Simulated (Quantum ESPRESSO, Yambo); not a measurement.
# Excitons of CuCl (Nantokite): kernels and approximations, part 2 of 2

Aim: follow the lowest exciton of CuCl (Nantokite) as the mesh is refined.

Quantum ESPRESSO 7.5 and Yambo 5.3.0; PBE and many-body steps on it, plane waves. Known limits of the many-body steps: not at the basis limit; d shell near the gap, gap tends to lie low; coarse k mesh; bindings not settled in the k mesh.

So far. Step 9 (Finite momentum (q 3)): The lowest state lies at 1.361 eV. Step 12 (Empty states on the mesh, 8×8×8 mesh, 54 bands): On this mesh the gap is 0.533 eV.

The database entry behind the starting cell differs from later determinations by our own check (0.1 to 0.3 % short, probably kX units), so it need not match the best structure at ambient conditions.

In doubt: a PseudoDojo file used here is known to give poor structures and forces, which bears on pressures, cells, forces and phonons.

### Step 15. Empty states on the mesh, 10×10×10 mesh, 54 bands

This step: Quantum ESPRESSO 7.5; DFT, PBE, plane waves, norm-conserving pseudopotentials.

Input file pw.in:

```
&control
  calculation = 'nscf'
  prefix = 'x'
  outdir = 'o'
  pseudo_dir = 'pseudo'
/
&system
  ibrav = 0
  nat = 2
  ntyp = 2
  ecutwfc = 84.0
  nbnd = 54
  force_symmorphic = .true.
/
&electrons
  conv_thr = 1e-9
  electron_maxstep = 80
  diago_full_acc = .true.
  diago_thr_init = 5e-6
/
ATOMIC_SPECIES
  Cu 63.546 Cu.upf
  Cl 35.45 Cl.upf
CELL_PARAMETERS angstrom
  -0.0000000000 2.7028500000 2.7028500000
  2.7028500000 -0.0000000000 2.7028500000
  2.7028500000 2.7028500000 -0.0000000000
ATOMIC_POSITIONS crystal
  Cu 0.0000000000 0.0000000000 0.0000000000
  Cl 0.2500000000 0.2500000000 0.2500000000
K_POINTS automatic
  10 10 10 0 0 0
```

The run is started by

```console
$ OMP_NUM_THREADS=1 mpirun -n 4 pw.x -nk 4 -in pw.in > pw.out
```

Wall time 18 s (4 MPI ranks of Arm Neoverse V1, shared host); peak memory 0.24 GiB.

Numbers from this step:

- gap: 0.5333 eV
- k of the valence top: 0, 0, 0
- k of the conduction bottom: 0, 0, 0
- least direct gap: 0.5333 eV
- k points computed: 47
- lowest point of the top converged band, above the valence top: 49.23 eV

On this mesh the gap is 0.533 eV.

### Step 16. Conversion and set-up

This step: Yambo 5.3.0; conversion and set-up on PBE, plane waves, norm-conserving pseudopotentials.

The run is started by

```console
$ (cd o/x.save; p2y > p2y.log; mv SAVE ../..); yambo > setup.log
```

### Step 17. k mesh (10×10×10)

This step: Bethe-Salpeter equation on PBE with a scissors shift, plane waves, norm-conserving pseudopotentials.

Input file bse13.in:

```
optics
bss
bse
em1s
dipoles
rim_cut
RandQpts= 1000000
RandGvec= 1 RL
Chimod= "HARTREE"
BSKmod= "SEX"
BSEmod= "resonant"
BSSmod= "h"
BSENGexx= 30 Ry
BSENGBlk= 4 Ry
% BSEQptR
 1 | 1 |
%
% BSEBands
 11 | 16 |
%
% BEnRange
 0 | 4 | eV
%
% BDmRange
 0.1 | 0.1 | eV
%
BEnSteps= 81
% BLongDir
 1 | 0 | 0 |
%
% BndsRnXs
 1 | 54 |
%
NGsBlkXs= 4 Ry
% LongDrXs
 1 | 1 | 1 |
%
% KfnQP_E
 0.706 | 1.0 | 1.0 |
%
BSHayTrs= -0.02
```

The run is started by

```console
$ OMP_NUM_THREADS=1 mpirun -n 4 yambo -F bse13.in -J bse13 -C bse13 > bse13.log
```

Numbers from this step:

```yaml
transitions_in_the_window: 9000
direct_gap_of_the_transition_levels: 1.239 eV
```

The window of bands is narrower than in the first exciton run, so this row is not like for like with it.

The program warns that the window of bands cuts a degenerate level, which breaks the symmetry of states and spectrum.

### Step 18. The runs together

```
                                   run      mesh  transitions  broadening (eV)  direct gap (eV)  lowest state (eV)  binding (eV)  mesh cell's term (eV)  tallest peak (eV)  height
                              excitons     6×6×6         5400              0.1            1.239              0.966         0.273                  0.297               0.95    7.38
            triplet (no exchange term)     6×6×6         3240              0.1            1.239              0.956         0.283                  0.297                  -       -
                   beyond Tamm-Dancoff     6×6×6         2160              0.1            1.239              0.966         0.273                  0.297               0.95    7.16
                 finite momentum (q 2)     6×6×6         2160              0.1                -              1.091             -                      -               3.45    1.66
                 finite momentum (q 3)     6×6×6         2160              0.1                -              1.361             -                      -               3.80   0.777
RPA with local fields (no direct term)     6×6×6         5400              0.1            1.239                  -             -                      -               1.25    6.03
                        k mesh (8×8×8)     8×8×8         7680              0.1            1.239                  -             -                      -               1.00    3.78
                     k mesh (10×10×10)  10×10×10         9000              0.1            1.239                  -             -                      -               1.45    2.67
```

### Step 19. Outcome

```json
{
  "excitons": "lowest state 0.966 eV (not settled in the k mesh)",
  "triplet (no exchange term)": "lowest state 0.956 eV (not settled in the k mesh)",
  "beyond Tamm-Dancoff": "lowest state 0.966 eV (not settled in the k mesh)",
  "finite momentum (q 2)": "lowest state 1.091 eV (not settled in the k mesh)",
  "finite momentum (q 3)": "lowest state 1.361 eV (not settled in the k mesh)",
  "RPA with local fields (no direct term)": "tallest peak 1.2 eV",
  "k mesh (8×8×8)": "tallest peak 1.0 eV",
  "k mesh (10×10×10)": "tallest peak 1.4 eV"
}
```

What this shows: On the 6×6×6 mesh the lowest exciton lies at 0.966 eV, 0.273 eV below the direct gap; one cell of the mesh carries a screened Coulomb term of 0.30 eV, so this binding is not shown settled. Triplet (no exchange term), against «excitons (6×6×6)»: the lowest state moves by −0.010 eV (keys changed: BSEBands, BSENGexx, BEnRange, BEnSteps and the band window). Triplets are dark. Beyond Tamm-Dancoff, against «excitons (6×6×6)»: the lowest state stays within 0.01 eV (keys changed: BSEBands, BSEmod, BEnRange, BEnSteps and the band window). Finite momentum (q 2), against «excitons (6×6×6)»: the lowest state moves by +0.124 eV (keys changed: BSEBands, BSEQptR, BEnRange, BEnSteps and the band window). Finite momentum (q 3), against «excitons (6×6×6)»: the lowest state moves by +0.395 eV (keys changed: BSEBands, BSEQptR, BEnRange, BEnSteps and the band window). RPA with local fields (no direct term), against «excitons (6×6×6)»: the tallest peak goes from 0.95 eV to 1.25 eV (keys changed: BSKmod, BSSmod and BSHayTrs). k mesh (8×8×8), against «excitons (6×6×6)»: the tallest peak goes from 0.95 eV to 1.00 eV (keys changed: BndsRnXs, NGsBlkXs, BSEBands, BSENGBlk, BSSmod, BEnRange, BSHayTrs, BEnSteps, the mesh and the band window). k mesh (10×10×10), against «k mesh (8×8×8)»: the tallest peak goes from 1.00 eV to 1.45 eV (keys changed: BSEBands, the mesh and the band window). A rigid shift treats all transitions alike. In the G0W0 table the openings from the upper filled bands to the empty bands at the same k run from +0.71 to +1.14 eV (median +0.92), where the shift is +0.71 eV, so peaks stand off by such differences. Lines within a few meV of each other can be one level split by numerical noise, or distinct levels. Screening is static and electronic alone, and only transitions inside the band window count. A d shell, filled or nearly so, lies near the gap. One-shot GW converges very slowly in bands there, not always from below, and on a semilocal start the gap tends to come out low; starts rich in exact exchange can overshoot instead.

[Paths, hosts, dates, memory and timing lines, banners, echoed tables and standing remarks are left out of the program output.]

[Logs are printed without paths, hosts, clocks, repeated set-up lines and the standing remarks that a program may print on its own settings, such as how far it seeks lower states.]

[Runs of the session that timed out or met a known fault of the program may be left out.]

[Hosts, paths, dates, database ids (printed as entryN), source tags and the programs' standing remarks are cut or masked in the printed files.]
